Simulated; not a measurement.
**Optical spectrum of SnSe, level by level**

Aim: to see which settings the spectrum of SnSe depends on, and what each costs. The cell comes from an older database entry, whose edges can differ from later determinations, mostly by under a per cent.

Calculated with an electronic-structure code; DFT, PBE, plane-wave PAW, default files, scalar-relativistic, independent-particle optical response without local fields.

Most raw output is cut from this account.

The database entry behind the starting cell differs from later determinations by our own check (an axis about 0.9 % long against later determinations), so it need not match the best structure at ambient conditions.

### 1. The starting structure

It takes space group Pnma (No. 62, orthorhombic). Conventional cell: a = 11.420 Å, b = 4.190 Å, c = 4.460 Å, α = 90.00°, β = 90.00°, γ = 90.00°. Sn has 5 Se at 2.69 to 3.32 Å nearest. Nearest to Se lie 5 Sn at 2.69 to 3.32 Å. Farther neighbours and most contacts between anions are not listed.

### 2. Spectrum

The spectrum is a sum over vertical transitions between filled and empty bands at the fixed density, so many empty bands are needed.

input.yaml

```yaml
crystal:
  lattice:
    - [11.42, 0.0, 0.0]
    - [0.0, 4.19, 0.0]
    - [0.0, 0.0, 4.46]
  atoms:
    - { symbol: Sn, position: [0.877, 0.75, 0.909] }
    - { symbol: Sn, position: [0.623, 0.25, 0.409] }
    - { symbol: Sn, position: [0.377, 0.75, 0.591] }
    - { symbol: Sn, position: [0.123, 0.25, 0.091] }
    - { symbol: Se, position: [0.643, 0.75, 0.984] }
    - { symbol: Se, position: [0.857, 0.25, 0.484] }
    - { symbol: Se, position: [0.143, 0.75, 0.516] }
    - { symbol: Se, position: [0.357, 0.25, 0.016] }
kpoints:
  mp_grid: { grid: [2, 5, 5] }
scf:
  occupations: { method: fixed }
hamiltonian:
  xc: pbe
  pseudopotentials: { kind: paw }
output:
  optics:
    e_range: [0, 14]
    de: 0.05
    sigma: 0.1
    nscf_kmesh: { grid: [2, 6, 6] }
    bands: { spectra_wanted_up_to: 14 }
```

The run is started by

```sh
$ dft run input.yaml --threads 4 --pin off --max-ram 8192MiB --backend cpu --events-out ev --progress --plain --runs-dir out
```

Wall time 3.7 min (4 threads of Arm Neoverse V1, shared host); peak memory 2.7 GiB.

This step gave:

| Property | Result |
| --- | --- |
| electronic dielectric constant ε∞, mean over x, y and z (by symmetry where fewer were run) | 21.32 |
| absorption onset, first axis (α over 10⁴ cm⁻¹, or the direct gap if that lies higher) | 1.121 eV |
| main peak of Im epsilon, first axis | 1.947 eV |
| photocurrent from vertical transitions in a film 500 nm thick on a perfect mirror (two passes), AM1.5G, no front reflection, all carriers collected | 55.82 mA/cm² |
| least direct gap on the mesh | 0.7155 eV |
| bands summed | 130 |
| spectra valid up to | 21.77 eV |
| program's estimate of the k-sum error in Im epsilon | 0.17 % |
| electrons in the f-sum | 51.57 |

Im ε against photon energy; read off at these points:

| photon energy (eV) | E ∥ x | E ∥ y | E ∥ z |
| --- | --- | --- | --- |
| 0.00 | 0 | 0 | 0 |
| 0.50 | 2.1e-4 | 0.0129 | 0 |
| 1.00 | 0.511 | 3.79 | 3.36 |
| 1.50 | 11.7 | 19.7 | 17.7 |
| 2.00 | 24.9 | 42.8 | 26.3 |
| 2.10 | 22.2 | 44.8 | 29.1 |
| 2.50 | 16.3 | 27.6 | 34.7 |
| 3.00 | 18.5 | 20.5 | 25.1 |
| 3.15 | 20.8 | 19.3 | 23.4 |
| 3.50 | 18.9 | 16.6 | 19.3 |
| 4.00 | 17.1 | 11.2 | 10.9 |
| 4.50 | 12.9 | 9.06 | 8.30 |
| 5.00 | 9.83 | 6.37 | 5.45 |
| 5.50 | 10.2 | 5.69 | 5.83 |
| 6.00 | 4.65 | 5.28 | 3.86 |
| 6.50 | 3.29 | 3.90 | 3.54 |
| 7.00 | 3.42 | 3.09 | 3.06 |
| 7.50 | 3.09 | 3.10 | 2.70 |
| 8.00 | 2.92 | 3.19 | 3.91 |
| 8.50 | 2.99 | 2.98 | 2.83 |
| 9.00 | 2.57 | 2.33 | 2.39 |
| 9.50 | 2.39 | 1.93 | 2.18 |
| 10.00 | 1.47 | 1.54 | 1.83 |
| 10.50 | 1.37 | 1.24 | 1.59 |
| 11.00 | 0.983 | 1.06 | 1.20 |
| 11.50 | 0.805 | 0.914 | 0.915 |
| 12.00 | 0.649 | 0.805 | 0.802 |
| 12.50 | 0.52 | 0.715 | 0.711 |
| 13.00 | 0.502 | 0.595 | 0.617 |
| 13.50 | 0.513 | 0.493 | 0.526 |
| 14.00 | 0.504 | 0.491 | 0.529 |

The most distinct maxima of the Im ε (E ∥ x) lie at 1.95 and 3.15 eV, the highest at 1.95 eV. 

### 3. Functional LDA

Another local or semilocal functional on the same cell shows how much of the result is the choice of functional.

This step: DFT, LDA, plane-wave PAW, default files, scalar-relativistic, independent-particle optical response without local fields.

input.yaml: that of step 2 with these lines changed.

```diff
@@ -19,3 +19,3 @@
 hamiltonian:
-  xc: pbe
+  xc: lda
   pseudopotentials: { kind: paw }
```

Run time: 3.6 min. Hardware: 4 threads; peak memory 2.7 GiB; 13 min of CPU time.

Read-outs, printed or worked out from the files:

```
electronic dielectric constant ε∞, mean over x, y and z (by symmetry where fewer were run)                                                          : 22.57
absorption onset, first axis (α over 10⁴ cm⁻¹, or the direct gap if that lies higher)                                                               : 1.095 eV
main peak of Im epsilon, first axis                                                                                                                 : 1.885 eV
photocurrent from vertical transitions in a film 500 nm thick on a perfect mirror (two passes), AM1.5G, no front reflection, all carriers collected : 57.25 mA/cm²
least direct gap on the mesh                                                                                                                        : 0.6683 eV
program's estimate of the k-sum error in Im epsilon                                                                                                 : 0.18 %
electrons in the f-sum                                                                                                                              : 51.67
```

The Im ε, E ∥ x has structure finer than the step of the table below, so its rows give means over 0.5 eV, whole bins alone (the curve runs from 0 to 14 eV). Peaks (eV: height): base run 1.95: 25.4, 3.15: 20.8; functional LDA 1.90: 26.6, 3.00: 21.2.

The runs together, line E ∥ x. Table of Im ε, E ∥ x by photon energy; means over each step:

| photon energy (eV) | base run | functional LDA |
| --- | --- | --- |
| 0.5 | 0.0124 | 0.0225 |
| 1.0 | 0.593 | 0.771 |
| 1.5 | 12.0 | 15.0 |
| 2.0 | 23.1 | 23.6 |
| 2.5 | 16.8 | 17.6 |
| 3.0 | 18.4 | 19.8 |
| 3.5 | 19.3 | 19.1 |
| 4.0 | 17.1 | 16.9 |
| 4.5 | 13.2 | 13.1 |
| 5.0 | 10.3 | 10.1 |
| 5.5 | 9.59 | 9.21 |
| 6.0 | 4.90 | 4.42 |
| 6.5 | 3.62 | 3.48 |
| 7.0 | 3.51 | 3.35 |
| 7.5 | 3.03 | 2.96 |
| 8.0 | 2.93 | 2.89 |
| 8.5 | 2.96 | 2.93 |
| 9.0 | 2.67 | 2.67 |
| 9.5 | 2.37 | 2.33 |
| 10.0 | 1.55 | 1.51 |
| 10.5 | 1.32 | 1.32 |
| 11.0 | 0.989 | 0.957 |
| 11.5 | 0.795 | 0.786 |
| 12.0 | 0.645 | 0.637 |
| 12.5 | 0.521 | 0.516 |
| 13.0 | 0.506 | 0.509 |
| 13.5 | 0.515 | 0.510 |

ε∞ goes from 21.3 to 22.6, the least direct gap goes from 0.716 to 0.668 eV, the onset goes from 1.12 to 1.10 eV and the main peak goes from 1.95 to 1.88 eV, at about the same cost.

### 4. Functional r2SCAN

The geometry of step 2 again, with the functional and the cutoff changed.

One rung up from the GGA: a meta-GGA.

This step: DFT, r2SCAN, plane-wave PAW, default files, scalar-relativistic, independent-particle optical response without local fields.

input.yaml: that of step 3 with these lines changed.

```diff
@@ -19,3 +19,3 @@
 hamiltonian:
-  xc: lda
+  xc: r2scan
   pseudopotentials: { kind: paw }
```

Total energies of two functionals don't compare. The cutoff isn't typed and follows the default for these files.

Run time: 5.6 min. Hardware: 4 threads; peak memory 3.3 GiB; 19 min of CPU time.

Read-outs, printed or worked out from the files:

```
electronic dielectric constant ε∞, mean over x, y and z (by symmetry where fewer were run)                                                          : 17.21
absorption onset, first axis (α over 10⁴ cm⁻¹, or the direct gap if that lies higher)                                                               : 1.332 eV
main peak of Im epsilon, first axis                                                                                                                 : 2.250 eV
photocurrent from vertical transitions in a film 500 nm thick on a perfect mirror (two passes), AM1.5G, no front reflection, all carriers collected : 45.30 mA/cm²
least direct gap on the mesh                                                                                                                        : 0.9944 eV
spectra valid up to                                                                                                                                 : 22.79 eV
program's estimate of the k-sum error in Im epsilon                                                                                                 : 0.14 %
electrons in the f-sum                                                                                                                              : 54.11
```

The runs together, line E ∥ x. The Im ε, E ∥ x by photon energy; read off at these points:

| photon energy (eV) | base run | functional r2SCAN |
| --- | --- | --- |
| 0.50 | 2.1e-4 | 0 |
| 1.00 | 0.511 | 0.0425 |
| 1.50 | 11.7 | 1.28 |
| 2.00 | 24.9 | 17.5 |
| 2.25 | 19.4 | 20.4 |
| 2.50 | 16.3 | 17.0 |
| 3.00 | 18.5 | 12.7 |
| 3.15 | 20.8 | 12.7 |
| 3.50 | 18.9 | 18.7 |
| 3.60 | 18.6 | 19.9 |
| 4.00 | 17.1 | 16.9 |
| 4.50 | 12.9 | 15.3 |
| 5.00 | 9.83 | 11.8 |
| 5.50 | 10.2 | 9.20 |
| 6.00 | 4.65 | 9.11 |
| 6.50 | 3.29 | 4.09 |
| 7.00 | 3.42 | 3.04 |
| 7.50 | 3.09 | 3.38 |
| 8.00 | 2.92 | 3.04 |
| 8.50 | 2.99 | 2.75 |
| 9.00 | 2.57 | 3.00 |
| 9.50 | 2.39 | 2.65 |
| 10.00 | 1.47 | 2.44 |
| 10.50 | 1.37 | 1.69 |
| 11.00 | 0.983 | 1.41 |
| 11.50 | 0.805 | 1.10 |
| 12.00 | 0.649 | 0.863 |
| 12.50 | 0.52 | 0.671 |
| 13.00 | 0.502 | 0.566 |
| 13.50 | 0.513 | 0.484 |
| 14.00 | 0.504 | 0.542 |

ε∞ goes from 21.3 to 17.2, the least direct gap goes from 0.716 to 0.994 eV, the onset goes from 1.12 to 1.33 eV and the main peak goes from 1.95 to 2.25 eV, at 1.5 times the base run's time.

### 5. Static response with local fields, r2SCAN

Perturbation theory gives the static response with local fields and the functional's kernel, and it needs no empty bands.

This step: DFT, r2SCAN, plane-wave PAW, default files, scalar-relativistic, static field response by perturbation theory with local fields.

input.yaml: that of step 4 with these lines changed.

```diff
@@ -21,8 +21,2 @@
   pseudopotentials: { kind: paw }
-output:
-  optics:
-    e_range: [0, 14]
-    de: 0.05
-    sigma: 0.1
-    nscf_kmesh: { grid: [2, 6, 6] }
-    bands: { spectra_wanted_up_to: 14 }
+dielectric: {}
```

Run time: 14 min. Hardware: 4 threads; peak memory 5 GiB; 57 min of CPU time.

Read-outs, printed or worked out from the files:

| Quantity | Value |
| --- | --- |
| electronic dielectric constant ε∞, mean over x, y and z (by symmetry where fewer were run) | 17.02 |

ε∞ with local fields:

```
14.29  0.00  0.00
 0.00 19.57  0.00
 0.00  0.00 17.21
```

Diagonal elements. Born, by row:

| atom | Z*xx (e) | Z*yy (e) | Z*zz (e) |
| --- | --- | --- | --- |
| Sn1 | 3.446 | 4.383 | 3.831 |
| Sn2 | 3.446 | 4.383 | 3.831 |
| Sn3 | 3.446 | 4.383 | 3.831 |
| Sn4 | 3.446 | 4.383 | 3.831 |
| Se5 | -3.446 | -4.383 | -3.831 |
| Se6 | -3.446 | -4.383 | -3.831 |
| Se7 | -3.446 | -4.383 | -3.831 |
| Se8 | -3.446 | -4.383 | -3.831 |

The principal values of the ε∞ with local fields are 14.29, 17.21 and 19.57.

### 6. Spin-orbit coupling

Spin-orbit coupling splits p, d and f bands, most on heavy atoms, and doubles the states to solve for.

This step: DFT, PBE, plane-wave PAW, default files, with spin-orbit coupling, independent-particle optical response without local fields.

input.yaml: that of step 5 with these lines changed.

```diff
@@ -19,4 +19,13 @@
 hamiltonian:
-  xc: r2scan
-  pseudopotentials: { kind: paw }
-dielectric: {}
+  xc: pbe
+  pseudopotentials: { kind: paw_fr }
+magnetization:
+  noncollinear: true
+  spin_orbit: true
+output:
+  optics:
+    e_range: [0, 14]
+    de: 0.05
+    sigma: 0.1
+    nscf_kmesh: { grid: [2, 6, 6] }
+    bands: { spectra_wanted_up_to: 14 }
```

Run time: 18 min. Hardware: 4 threads; peak memory 3.9 GiB.

The run was cut off at the time limit after its SCF cycle had converged; no result of it is taken.

### 7. Cost and result

Missteps, static runs and runs along another axis are left out of this table.

Times are for 4 threads of Arm Neoverse V1, shared host. The series side by side:

| no. | run | electronic dielectric constant ε∞, mean over x, y and z (by symmetry where fewer were run) | least direct gap on the mesh (eV) | absorption onset, first axis (α over 10⁴ cm⁻¹, or the direct gap if that lies higher) (eV) | main peak of Im epsilon, first axis (eV) | time | memory (GiB) |
| --- | --- | --- | --- | --- | --- | --- | --- |
| 1 | spectrum | 21.32 | 0.7155 | 1.121 | 1.947 | 3.7 min | 2.7 |
| 2 | functional LDA | 22.57 | 0.6683 | 1.095 | 1.885 | 3.6 min | 2.7 |
| 3 | functional r2SCAN | 17.21 | 0.9944 | 1.332 | 2.250 | 5.6 min | 3.3 |

### 8. Summary of results

```yaml
electronic_dielectric_constant_eps_infinity_mean_over_x_y_and_z_by_symmetry_where_fewer_were_run_independent_particles: 21.3
absorption_onset_first_axis_alpha_over_1e4_cm_minus1_or_the_direct_gap_if_that_lies_higher: 1.12 eV
main_peak_of_im_epsilon_first_axis: 1.95 eV
photocurrent_from_vertical_transitions_in_a_film_500_nm_thick_on_a_perfect_mirror_two_passes_am1p5g_no_front_reflection_all_carriers_collected: 55.8 mA/cm²
electronic_dielectric_constant_eps_infinity_mean_over_x_y_and_z_by_symmetry_where_fewer_were_run_static_response_with_local_fields_r2scan: 17.0
```

**Reading.** ε∞ moves most in “functional r2SCAN” (-19 %) and “functional LDA” (+6 %). The absorption coefficient passes 10⁴ cm⁻¹ only at 1.12 eV, 0.41 eV above the least direct gap: the lowest transitions are weak or forbidden for this polarisation, or few states take part. Across the runs of step 7 the electronic dielectric constant ε∞, mean over x, y and z (by symmetry where fewer were run) runs from 17.2 (functional r2SCAN) to 22.6 (functional LDA), while the wall time spans a factor of 1.6. In the base spectrum excitons and phonon-assisted transitions are missing, and so are local fields; PBE gaps are as a rule too small, which pulls the onset down and ε∞ up. In the base run ε includes the program's bounded estimate of what the bands above those summed add. Spin-orbit coupling is left out of the base run although heavy atoms are present. Besides steps told in other documents, this task had 1 step that ran out of time; those not told in a step above aren't shown.

[Logs are printed without paths, hosts, clocks, repeated set-up lines and the standing remarks that a program may print on its own settings, such as how far it seeks lower states.]

[Hosts, paths, dates, database ids (printed as entryN), source tags and the programs' standing remarks are cut or masked in the printed files.]
